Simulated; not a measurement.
**CdS (F-43m): Cd_i (4-fold void), q = −1**

One charge state (−1) of a self-interstitial in CdS (F-43m), run in a cell of 54 host atoms with 1 Cd put in.

Program: an electronic-structure code. Level of theory: plane-wave PAW DFT, r2SCAN; relaxation and single points of a defect supercell at fixed charge in a uniform background. Results are calculated unless marked as measured.

## 1. Set-up

The cell holds 55 atoms: 28 Cd and 27 S. Cell: a = 12.471 Å, b = 12.471 Å, c = 12.471 Å, α = 60.0°, β = 60.0°, γ = 60.0°. It derives from CdS (space group F-43m). Nearest the centre at fractional (0.083, 0.750, 0.750): Cd55 at 0.00 Å, Cd17 at 2.55 Å, Cd13 at 2.55 Å, Cd5 at 2.55 Å, Cd35 at 2.55 Å, S52 at 2.94 Å, S48 at 2.94 Å, S54 at 2.94 Å. The cell carries charge −1.

Known beforehand: the electronic dielectric constant, 6.49, and the static one, 10.34, computed on the host (DFPT, PBEsol, on the r2SCAN cell), and a cell off the functional's own equilibrium shifts the ionic part.

The cell's shortest repeat is 12.5 Å.

The run is spin-polarised, with the moment locked to 1 μB.

## 2. Geometry, r2SCAN

Random displacements of about 0.05 Å break the site symmetry at the start, so that the relaxation can reach a distorted minimum if there is one. Forces are taken at one point at (¼, ¼, ¼). The cell holds 1 electron more than the neutral one, with a uniform background that keeps it neutral on the whole. The electron count is odd, so at least one spin is unpaired; this run locks the moment at 1 μB.

Contents of qm1_M1.relax/input.yaml:

```yaml
crystal:
  lattice:
    - [0.0, 8.81802939, 8.81802939]
    - [8.81802939, 0.0, 8.81802939]
    - [8.81802939, 8.81802939, 0.0]
  atoms:
    - { symbol: Cd, position: [0.0, 0.0, 0.0] }
    - { symbol: S, position: [0.25, 0.25, 0.25] }
    - { symbol: Cd, position: [0.0, 0.0, 0.33333333] }
    - { symbol: S, position: [0.25, 0.25, 0.58333333] }
    - { symbol: Cd, position: [0.0, 0.0, 0.66666667] }
    - { symbol: S, position: [0.25, 0.25, 0.91666667] }
    - { symbol: Cd, position: [0.0, 0.33333333, 0.0] }
    - { symbol: S, position: [0.25, 0.58333333, 0.25] }
    - { symbol: Cd, position: [0.0, 0.33333333, 0.33333333] }
    - { symbol: S, position: [0.25, 0.58333333, 0.58333333] }
    - { symbol: Cd, position: [0.0, 0.33333333, 0.66666667] }
    - { symbol: S, position: [0.25, 0.58333333, 0.91666667] }
    - { symbol: Cd, position: [0.0, 0.66666667, 0.0] }
    - { symbol: S, position: [0.25, 0.91666667, 0.25] }
    - { symbol: Cd, position: [0.0, 0.66666667, 0.33333333] }
    - { symbol: S, position: [0.25, 0.91666667, 0.58333333] }
    - { symbol: Cd, position: [0.0, 0.66666667, 0.66666667] }
    - { symbol: S, position: [0.25, 0.91666667, 0.91666667] }
    - { symbol: Cd, position: [0.33333333, 0.0, 0.0] }
    - { symbol: S, position: [0.58333333, 0.25, 0.25] }
    - { symbol: Cd, position: [0.33333333, 0.0, 0.33333333] }
    - { symbol: S, position: [0.58333333, 0.25, 0.58333333] }
    - { symbol: Cd, position: [0.33333333, 0.0, 0.66666667] }
    - { symbol: S, position: [0.58333333, 0.25, 0.91666667] }
    - { symbol: Cd, position: [0.33333333, 0.33333333, 0.0] }
    - { symbol: S, position: [0.58333333, 0.58333333, 0.25] }
    - { symbol: Cd, position: [0.33333333, 0.33333333, 0.33333333] }
    - { symbol: S, position: [0.58333333, 0.58333333, 0.58333333] }
    - { symbol: Cd, position: [0.33333333, 0.33333333, 0.66666667] }
    - { symbol: S, position: [0.58333333, 0.58333333, 0.91666667] }
    - { symbol: Cd, position: [0.33333333, 0.66666667, 0.0] }
    - { symbol: S, position: [0.58333333, 0.91666667, 0.25] }
    - { symbol: Cd, position: [0.33333333, 0.66666667, 0.33333333] }
    - { symbol: S, position: [0.58333333, 0.91666667, 0.58333333] }
    - { symbol: Cd, position: [0.33333333, 0.66666667, 0.66666667] }
    - { symbol: S, position: [0.58333333, 0.91666667, 0.91666667] }
    - { symbol: Cd, position: [0.66666667, 0.0, 0.0] }
    - { symbol: S, position: [0.91666667, 0.25, 0.25] }
    - { symbol: Cd, position: [0.66666667, 0.0, 0.33333333] }
    - { symbol: S, position: [0.91666667, 0.25, 0.58333333] }
    - { symbol: Cd, position: [0.66666667, 0.0, 0.66666667] }
    - { symbol: S, position: [0.91666667, 0.25, 0.91666667] }
    - { symbol: Cd, position: [0.66666667, 0.33333333, 0.0] }
    - { symbol: S, position: [0.91666667, 0.58333333, 0.25] }
    - { symbol: Cd, position: [0.66666667, 0.33333333, 0.33333333] }
    - { symbol: S, position: [0.91666667, 0.58333333, 0.58333333] }
    - { symbol: Cd, position: [0.66666667, 0.33333333, 0.66666667] }
    - { symbol: S, position: [0.91666667, 0.58333333, 0.91666667] }
    - { symbol: Cd, position: [0.66666667, 0.66666667, 0.0] }
    - { symbol: S, position: [0.91666667, 0.91666667, 0.25] }
    - { symbol: Cd, position: [0.66666667, 0.66666667, 0.33333333] }
    - { symbol: S, position: [0.91666667, 0.91666667, 0.58333333] }
    - { symbol: Cd, position: [0.66666667, 0.66666667, 0.66666667] }
    - { symbol: S, position: [0.91666667, 0.91666667, 0.91666667] }
    - { symbol: Cd, position: [0.083333, 0.75, 0.75] }
  host:
    repeats: [3, 3, 3]
    atoms:
      - { symbol: Cd, position: [0.0, 0.0, 0.0] }
      - { symbol: S, position: [0.75, 0.75, 0.75] }
total_charge: -1
basis:
  ecutwfc: 500
  xc_grid: 2
hamiltonian:
  xc: r2scan
  pseudopotentials: { kind: paw, paw: { folder: soft_1 } }
kpoints:
  mp_grid: { grid: [1, 1, 1], shift: [0.25, 0.25, 0.25] }
magnetization:
  spin_polarized: true
  initial_magnetization: 1
  spin_locking: { lock_magnetization: hard }
scf:
  occupations: { method: fixed }
  max_iter: 80
output:
  forces: true
  charged_corrections:
    epsilon: 6.49
    static_epsilon: 10.34
    defect_position: [0.083333, 0.75, 0.75]
relax:
  f_tol: 0.02
  max_steps: 80
  random_displacement: { amplitude: 0.05, seed: 8016 }
checkpoint:
  write: "../qm1_M1.relax.run"
  compress: false
  write_wavefunctions: true
  write_every: 100000
```

Launch:

```
$ dft run input.yaml --threads 6 --pin off --max-ram 37683MiB --backend cuda --events-out ev --progress --plain --runs-dir out
```

Numbers of over 12 decimals in the logs are rounded to 6 here.

The log of the run:

```text
[... repeated set-up lines and file paths are left out, and long positions are rounded to six places ...]
Warning: This run holds its total moment fixed (magnetization.spin_locking.lock_magnetization: hard) and mixes its density by anderson or broyden (scf.mixing.algorithm, typed or taken by auto). [...]
Engine: dft, x86_64-unknown-linux-gnu
Pseudopotentials: kind: paw
Pseudopotential: Cd, paw, valence charge 20, recommended cutoff 500 eV (meta_gga), soft_1/Cd.paw
Pseudopotential: S, paw, valence charge 6, recommended cutoff 500 eV (meta_gga), soft_1/S.paw
Functional definition: r2SCAN
  parameter k0 = 0.174
  parameter k1 = 0.065
  parameter a1 = 4.9479
  exchange = r2scan_x(k0 = k0, k1 = k1, a1 = a1)
  correlation = r2scan_c
device memory: the entry about to start is reckoned to put 10.2 GiB on a device that reports 56.2 GiB free
GPU FFT provider: cuFFT
GPU libraries: cuBLAS 13.8.2, cuFFT 12.4.0, cuSOLVER 12.3.4
Crystal: 55 atoms, lattice volume = 1371.338 Å³
Basis set: ecut = 500 eV, 34717 PW (Γ), exchange–correlation on 192×192×192 points (8 copies of the dense FFT grid, shifted against one another)
Bands: 435, of which v1, the nominal top of the filled ones, is band 362 counted from 1 (361 counted from 0)
Symmetry: 1 space group operations
k-points: 1
Non-local potential: Cd, projectors of the file, l = 0: 3, l = 1: 2, l = 2: 2, l = 3: 1
Non-local potential: S, projectors of the file, l = 0: 2, l = 1: 2, l = 2: 1
PAW form: soft (Blöchl's): semilocal exchange-correlation on the pseudo side does not see the compensation charge
PAW frozen core: Cd, regenerated for the run's functional (the file was generated under x = pbe(κ = 0.804, μ = 0.219515), c = pbe(β = 0.066725))
PAW frozen core: S, regenerated for the run's functional (the file was generated under x = pbe(κ = 0.804, μ = 0.219515), c = pbe(β = 0.066725))
PAW one-centre angular grid: Cd, 590 points (default); XC on 160 Gauss nodes
PAW one-centre angular grid: S, 302 points (default); XC on 160 Gauss nodes
Initial density: superposition of atomic densities (chi_scale 0.1, normalization cell, long waves kept (reshape's long-wave potential 0.16 eV rms))
Starting moments: Σ|m| = 1 μB on 55 of 55 sites
Initial wavefunctions: pseudopotential atomic-orbital guess
GPU buffer pool allocated for 884736 grid points (all kernels)
GPU transforms: local potential: pruned to the plane-wave sphere, on 90×90×90; band sums: pruned to the plane-wave sphere, on 96×96×96
Functional: x = r2scan, c = r2scan; τ floored in thin density (d = 2e-4 eV/Å³)
iter 1 solved again at ethr=1.41e-3 eV; its pass at ethr=3.10e-3 eV (dr2=1.02e1 eV) is discarded
SCF iter   1: F=—  HF=-255995.961684 eV  |F-HF|=—  |Δ(HF+E_count)|=         —  Δρ=1.44e-2 (↑1.37e-2 ↓1.44e-2)  dr2=1.02e1  dr2_τ=1.40e-1  dr2_m=8.35e-3  M=1.000 μB ∫|m|=1.001 μB  β_m=1.20  ethr=1.41e-3  ⟨swp⟩=1.0  Hψ=4242  notcnv=0  defer=130
preconditioner: auto → Resta (q_TF=auto, 2.452 Å⁻¹)  ε∞=4.3  [insulator: Δε(μ)=0.597 eV  Ē_g=12.304 eV  n_scr=330 (ndim 8)  ℏωp=22.4 eV  f_vac=0.082  ε∞_Penn≈4.3]
spin=Collinear: Resta preconditioning applied to the charge; magnetization (m = ρ↑ − ρ↓) channel mixes plain (no charge-response kernel on spin).
SCF iter   2: F=—  HF=-255996.034509 eV  |F-HF|=—  |Δ(HF+E_count)|=   7.28e-2  Δρ=1.02e-2 (↑1.02e-2 ↓1.02e-2)  dr2=5.14e0  dr2_τ=6.66e-2  dr2_m=2.15e-4  M=1.000 μB ∫|m|=1.036 μB  β_m=1.20  ethr=1.41e-3  ⟨swp⟩=2.0  Hψ=749  notcnv=0  defer=140  κ⁻¹=1.0e0(r=1)
SCF iter   3: F=—  HF=-255996.344107 eV  |F-HF|=—  |Δ(HF+E_count)|=   3.10e-1  Δρ=3.85e-3 (↑3.85e-3 ↓3.77e-3)  dr2=6.23e-1  dr2_τ=5.69e-3  dr2_m=6.32e-4  M=1.000 μB ∫|m|=1.084 μB  β_m=1.20  ethr=7.11e-4  ⟨swp⟩=3.5  Hψ=1579  notcnv=0  defer=141  κ⁻¹=5.3e-2(r=2)
SCF iter   4: F=—  HF=-255996.438429 eV  |F-HF|=—  |Δ(HF+E_count)|=   9.43e-2  Δρ=2.12e-3 (↑2.09e-3 ↓2.12e-3)  dr2=2.00e-1  dr2_τ=1.16e-3  dr2_m=1.19e-4  M=1.000 μB ∫|m|=1.083 μB  β_m=1.20  ethr=8.62e-5  ⟨swp⟩=2.0  Hψ=744  notcnv=0  defer=143  κ⁻¹=1.6e-2(r=3)
SCF iter   5: F=—  HF=-255996.482133 eV  |F-HF|=—  |Δ(HF+E_count)|=   4.37e-2  Δρ=7.07e-4 (↑6.59e-4 ↓7.07e-4)  dr2=2.37e-2  dr2_τ=1.44e-4  dr2_m=1.45e-4  M=1.000 μB ∫|m|=1.077 μB  β_m=1.20  ethr=2.76e-5  ⟨swp⟩=2.0  Hψ=1189  notcnv=0  defer=143  κ⁻¹=1.2e-3(r=4)
SCF iter   6: F=—  HF=-255996.495682 eV  |F-HF|=—  |Δ(HF+E_count)|=   1.35e-2  Δρ=3.92e-4 (↑3.92e-4 ↓3.63e-4)  dr2=6.00e-3  dr2_τ=8.09e-5  dr2_m=1.22e-4  M=1.000 μB ∫|m|=1.080 μB  β_m=1.20  ethr=3.28e-6  ⟨swp⟩=2.0  Hψ=1049  notcnv=0  defer=143  κ⁻¹=6.9e-4(r=5)
SCF iter   7: F=—  HF=-255996.491437 eV  |F-HF|=—  |Δ(HF+E_count)|=   4.24e-3  Δρ=1.89e-4 (↑1.88e-4 ↓1.89e-4)  dr2=1.43e-3  dr2_τ=3.02e-5  dr2_m=2.68e-6  M=1.000 μB ∫|m|=1.079 μB  β_m=1.20  ethr=8.30e-7  ⟨swp⟩=2.0  Hψ=1318  notcnv=0  defer=143  κ⁻¹=5.5e-5(r=6)
SCF iter   8: F=—  HF=-255996.492310 eV  |F-HF|=—  |Δ(HF+E_count)|=   8.73e-4  Δρ=7.37e-5 (↑7.37e-5 ↓6.42e-5)  dr2=2.95e-4  dr2_τ=3.28e-6  dr2_m=2.24e-6  M=1.000 μB ∫|m|=1.078 μB  β_m=1.20  ethr=1.98e-7  ⟨swp⟩=2.0  Hψ=1240  notcnv=0  defer=143  κ⁻¹=1.7e-5(r=7)
SCF iter   9: F=—  HF=-255996.492388 eV  |F-HF|=—  |Δ(HF+E_count)|=   7.76e-5  Δρ=2.99e-5 (↑2.99e-5 ↓2.96e-5)  dr2=3.74e-5  dr2_τ=7.00e-7  dr2_m=6.12e-7  M=1.000 μB ∫|m|=1.078 μB  β_m=1.20  ethr=4.08e-8  ⟨swp⟩=2.0  Hψ=1351  notcnv=0  defer=143  κ⁻¹=7.1e-6(r=8)
SCF iter  10: F=—  HF=-255996.492399 eV  |F-HF|=—  |Δ(HF+E_count)|=   1.06e-5  Δρ=2.05e-5 (↑2.04e-5 ↓2.05e-5)  dr2=1.01e-5  dr2_τ=4.31e-7  dr2_m=1.39e-7  M=1.000 μB ∫|m|=1.078 μB  β_m=1.20  ethr=1.38e-9  ⟨swp⟩=4.0  Hψ=2823  notcnv=0  κ⁻¹=1.4e-6(r=8)
SCF iter  11: F=—  HF=-255996.492408 eV  |F-HF|=—  |Δ(HF+E_count)|=   9.29e-6  Δρ=1.03e-5 (↑1.02e-5 ↓1.03e-5)  dr2=2.25e-6  dr2_τ=1.17e-7  dr2_m=7.79e-8  M=1.000 μB ∫|m|=1.078 μB  β_m=1.20  ethr=1.38e-9  ⟨swp⟩=3.5  Hψ=2186  notcnv=0  κ⁻¹=5.2e-6(r=8)
SCF iter  12: F=-255996.492408 eV  HF=-255996.492408 eV  |F-HF|=3.87e-7  |Δ(HF+E_count)|=   6.25e-7  Δρ=4.42e-6 (↑4.21e-6 ↓4.42e-6)  dr2=7.00e-7  dr2_τ=9.93e-9  dr2_m=1.94e-8  M=1.000 μB ∫|m|=1.078 μB  ethr=3.11e-10  ⟨swp⟩=3.0  Hψ=1908  notcnv=0
SCF 1 converged in 12 iterations: F = -255996.492408 eV  dr2 = 7.00e-7
  greatest PAW one-centre occupation: 1.002 electrons in one spin orbital (limit 2), on the Cd atom at site 54 (counted from 0), in its partial waves of l = 0
relax step   1: F+E_penalty+E_count = -255996.49240804 eV  Δ(F+E_penalty+E_count) = +0.000e0 eV  max|allowed force component| = 2.102e0 eV/Å  Δτ_max = 0.0000 Å  (12 SCF iters, dr2 threshold 1.00e-5 eV, accepted)
[... the SCF cycles and remarks between the steps are left out from here to the last step ...]
relax step   2: F+E_penalty+E_count = -255998.00277618 eV  Δ(F+E_penalty+E_count) = -1.510e0 eV  max|allowed force component| = 2.917e-1 eV/Å  Δτ_max = 0.1949 Å  (8 SCF iters, dr2 threshold 1.00e-4 eV, accepted)
relax step   3: F+E_penalty+E_count = -255998.09880015 eV  Δ(F+E_penalty+E_count) = -9.602e-2 eV  max|allowed force component| = 1.242e-1 eV/Å  Δτ_max = 0.1684 Å  (10 SCF iters, dr2 threshold 5.32e-6 eV, accepted)
relax step   4: F+E_penalty+E_count = -255998.12745761 eV  Δ(F+E_penalty+E_count) = -2.866e-2 eV  max|allowed force component| = 7.076e-2 eV/Å  Δτ_max = 0.1042 Å  (11 SCF iters, dr2 threshold 9.63e-7 eV, accepted)
relax step   5: F+E_penalty+E_count = -255998.13037055 eV  Δ(F+E_penalty+E_count) = -2.913e-3 eV  max|allowed force component| = 1.473e-2 eV/Å  Δτ_max = 0.0315 Å  (9 SCF iters, dr2 threshold 9.07e-7 eV, accepted)
iter 1 solved again at ethr=1.87e-11 eV; its pass at ethr=3.10e-3 eV (dr2=1.36e-7 eV) is discarded
SCF iter   1: F=—  HF=-255998.130370 eV  |F-HF|=—  |Δ(HF+E_count)|=         —  Δρ=1.53e-6 (↑1.49e-6 ↓1.53e-6)  dr2=1.36e-7  dr2_τ=7.61e-10  dr2_m=8.58e-10  M=1.000 μB ∫|m|=1.089 μB  β_m=1.20  ethr=1.87e-11  ⟨swp⟩=3.0  Hψ=2993  notcnv=0  defer=130
SCF iter   2: F=-255998.130370 eV  HF=-255998.130370 eV  |F-HF|=3.91e-8  |Δ(HF+E_count)|=   7.04e-9  Δρ=1.12e-6 (↑1.12e-6 ↓1.11e-6)  dr2=8.01e-8  dr2_τ=4.04e-10  dr2_m=6.49e-11  M=1.000 μB ∫|m|=1.089 μB  ethr=1.38e-11  ⟨swp⟩=2.0  Hψ=1921  notcnv=0
SCF 6 converged in 2 iterations: F = -255998.130370 eV  dr2 = 8.01e-8
relax step   6: F+E_penalty+E_count = -255998.13037043 eV  Δ(F+E_penalty+E_count) = +1.187e-7 eV  max|allowed force component| = 1.475e-2 eV/Å  Δτ_max = 0.0000 Å  (2 SCF iters, accepted)
NSCF: frozen V_eff on 1 k-points
the band table was solved once a step of the walk had ended and its energy, with any forces and stress, was formed, with the checks that follow a solve (4552 applications of the Hamiltonian). They found nothing against the state; [...]
iter 1 solved again at ethr=1.10e-11 eV; its pass at ethr=3.10e-3 eV (dr2=7.96e-8 eV) is discarded
SCF iter   1: F=—  HF=-255998.130370 eV  |F-HF|=—  |Δ(HF+E_count)|=         —  Δρ=1.12e-6 (↑1.12e-6 ↓1.11e-6)  dr2=7.96e-8  dr2_τ=4.05e-10  dr2_m=6.65e-11  M=1.000 μB ∫|m|=1.089 μB  β_m=1.20  ethr=1.10e-11  ⟨swp⟩=2.0  Hψ=3143  notcnv=0
SCF iter   2: F=-255998.130370 eV  HF=-255998.130370 eV  |F-HF|=2.96e-8  |Δ(HF+E_count)|=   1.73e-8  Δρ=8.58e-7 (↑8.57e-7 ↓8.58e-7)  dr2=4.97e-8  dr2_τ=2.16e-10  dr2_m=7.40e-12  M=1.000 μB ∫|m|=1.089 μB  ethr=1.10e-11  ⟨swp⟩=3.0  Hψ=1822  notcnv=0
SCF 7 converged in 2 iterations: F = -255998.130370 eV  dr2 = 4.97e-8
NSCF: frozen V_eff on 1 k-points
the band table was solved once a step of the walk had ended and its energy, with any forces and stress, was formed, with the checks that follow a solve (3276 applications of the Hamiltonian). They found nothing against the state; [...]
SCF converged after 2 iterations
Stability not checked: this state was not tested for a lower state beside it, because the mixer in use, unlike msr1, does not test its closes by its own steps (another_mixer; see scf.mixing.algorithm and scf.lower_state_search)
Magnetization: 1.0000 μB (362.0000 up, 361.0000 down)
Absolute magnetization: 1.1022 μB (∫|ρ↑−ρ↓|, with the PAW one-centre terms)
Spin contamination: 0.0021 ħ² per cell (⟨S²⟩ above its minimum at these occupations)
Per-site moments (μB) at R_I (Å): [(0.00325706, 1.045810), (0.00597478, 1.042142), (0.00172471, 1.041479), [... 52 left out ...]
Free energy (F): -255998.130370 eV
Harris-Foulkes:  -255998.130370 eV  (|F-HF|=2.96e-8)
Internal energy: -255998.130370 eV  (E = F + TS)
E sigma→0 (E₀):  -255998.130370 eV
Fermi energy:    8.994681 (↑ 8.994681, ↓ 8.184755) eV
--- Per-component energies (eV) ---
  E_band       = -14937.418502
  E_kinetic    = 15205.423328
  E_local      = -113961.007840  (includes V_loc(G=0)·N_el)
  E_nonlocal   = 4331.537713
  E_hartree    = 51969.073424
  E_xc         = -6439.178520
  E_vxc        = -8486.841788  (∫ρ·V_xc dr)
  E_paw        = -132071.955224  (= ΣΔE_a)
  E_vpaw       = -16495.806097  (= ΣTr[D̂ρ^β])
  E_aug_tail   = 0.000358  (compensation charges beyond the density's cutoff)
  E_vtau       = 531.129539  (kinetic-family band-sum trace: ∫τ·v_τ [+ j·A + Jᵃ·Aᵃ] dr)
  E_ewald      = -75013.246495
  E_core_change = -18.777114  (= ΣΔE_core)
  E_smearing   = -0.000000  (= −TS)
  E_closure    = -0.000000  (closes the sum)
  E_deformation_potential = -12.776933  (in the stress; not in F)
  Σ components = -255998.130370   (vs F -255998.130370, Δ=0.00e0)
--- Forces (eV/Å), atoms counted from 1 ---
  atom   1  Cd    -0.00081683    -0.00494499     0.00191966
  atom   2  S      0.00317902     0.00357735     0.00048481
  [... 2 atoms left out ...]
  atom   5  Cd    -0.00653230     0.00524206    -0.00715640
  [... 4 atoms left out ...]
  atom  10  S      0.00916744    -0.01242291    -0.00597174
  [... 1 atom left out ...]
  atom  12  S      0.00887405    -0.00481459    -0.00793130
  atom  13  Cd    -0.01004768    -0.00775246     0.00524416
  [... 3 atoms left out ...]
  atom  17  Cd     0.01475621     0.01264387     0.01436766
  [... 17 atoms left out ...]
  atom  35  Cd     0.00770859     0.00053668    -0.00166036
  [... 12 atoms left out ...]
  atom  48  S     -0.00455406    -0.00009945     0.00828625
  [... 3 atoms left out ...]
  atom  52  S     -0.01160299     0.00880309    -0.00095809
  [... 1 atom left out ...]
  atom  54  S     -0.00988319     0.00925961    -0.00120770
  atom  55  Cd    -0.00474617    -0.00857184    -0.00326622
  max |Σ_I F_I| component: 1.62e-3 eV/Å
--- Charged-cell corrections in eV (Makov–Payne, q = -1.000 e, ε = 10.340) ---
  F (periodic)     = -255998.130370  (uncorrected; the corrections below are reported, never added to it)
  E_corr1          = +0.181020  (monopole, q²α_M/2εL)
  F Makov-Payne    = -255997.949351  (F + E_corr1; no measured alignment; for a localised charge, not one spread in a band: unchecked)
  no potential alignment in this run, which stands beside a crystal: run the host's input off dft write-host-input, and read the two finished runs by dft place-levels (neither reads a slab, a wire or a sheet, whose cell leaves a vacuum)
--- Band table (eV) ---
  k-point 0 ↑: bands = ["-97.7809", "-97.7714", "-97.7659", "-97.5931", [... 427 left out ...] "14.3031", "14.3177", "14.3300", "14.3339"]
  k-point 0 ↓: bands = ["-97.7771", "-97.7673", "-97.7618", "-97.5801", [... 427 left out ...] "14.3247", "14.3311", "14.3479", "14.3517"]
--- Relaxed structure (6 steps of the walk, 6 accepted, 0 SCFs on fresh bases) ---
  F+E_penalty+E_count = -255998.13037043 eV   max|allowed force component| = 1.475e-2 eV/Å
  atoms:
    - { symbol: Cd, position: [-0.000750, -0.000626, -0.001388] }
    - { symbol: S, position: [0.250999, 0.249306, 0.248580] }
    [... 2 atoms left out ...]
    - { symbol: Cd, position: [-0.014502, 0.031165, 0.651552] }
    [... 4 atoms left out ...]
    - { symbol: S, position: [0.263024, 0.575782, 0.575530] }
    [... 1 atom left out ...]
    - { symbol: S, position: [0.251382, 0.579494, 0.917186] }
    - { symbol: Cd, position: [-0.013467, 0.653011, 0.027826] }
    [... 3 atoms left out ...]
    - { symbol: Cd, position: [0.001599, 0.667722, 0.667853] }
    [... 17 atoms left out ...]
    - { symbol: Cd, position: [0.361061, 0.652809, 0.652458] }
    [... 12 atoms left out ...]
    - { symbol: S, position: [0.909346, 0.576228, 0.929386] }
    [... 3 atoms left out ...]
    - { symbol: S, position: [0.909558, 0.930199, 0.576142] }
    [... 1 atom left out ...]
    - { symbol: S, position: [0.912553, 0.919016, 0.916706] }
    - { symbol: Cd, position: [0.090265, 0.760027, 0.757065] }
```

Elapsed: 21 s, on 1 × NVIDIA H100 80GB HBM3 with 6 threads of AMD EPYC 7R13 (Zen 3), shared host; peak memory 3.4 GiB; 35 s of CPU time.

The steps of the relaxation:

```csv
step,energy less that of the first step (eV),largest force component (eV/Å)
1,0.0000,2.1020
2,-1.5104,0.2917
3,-1.6064,0.1242
4,-1.6351,0.0708
5,-1.6380,0.0147
6,-1.6380,0.0148
```

The atoms that moved most (Å, from the sites as typed, ahead of the random displacement, the mean shift of all atoms taken out):

```csv
atom,dx,dy,dz,length
Cd5,0.138,-0.258,0.141,0.325
Cd13,0.122,0.129,-0.245,0.303
Cd35,-0.251,0.122,0.117,0.302
Cd55,0.148,0.126,0.144,0.242
S40,0.139,-0.060,0.140,0.207
S44,0.130,0.125,-0.046,0.186
S28,-0.045,0.121,0.128,0.182
S10,-0.138,0.049,0.042,0.153
```

The largest force component ends at 0.0148 eV/Å, within the tolerance of 0.02 eV/Å. The energy fell by 1.64 eV, counted from the randomly displaced start.

Neighbours of Cd55 at the end:

```csv
atom,distance (Å)
Cd17,2.751
Cd13,2.776
Cd35,2.778
Cd5,2.779
S54,2.819
S16,2.821
S12,2.844
S52,3.192
S48,3.219
S10,3.228
```

(Part 1 of 2 ends here.)

[Logs are printed without paths, hosts, clocks, repeated set-up lines and the standing remarks that a program may print on its own settings, such as how far it seeks lower states.]

[Hosts, paths, dates, database ids (printed as entryN), source tags and the programs' standing remarks are cut or masked in the printed files.]

[A defect's name tells the site on which it was built; relaxed atoms can leave that site.]

[For some hosts the program warned that the k-mesh of the response run may be too coarse for force constants and the static dielectric constant; such warnings are not shown here.]
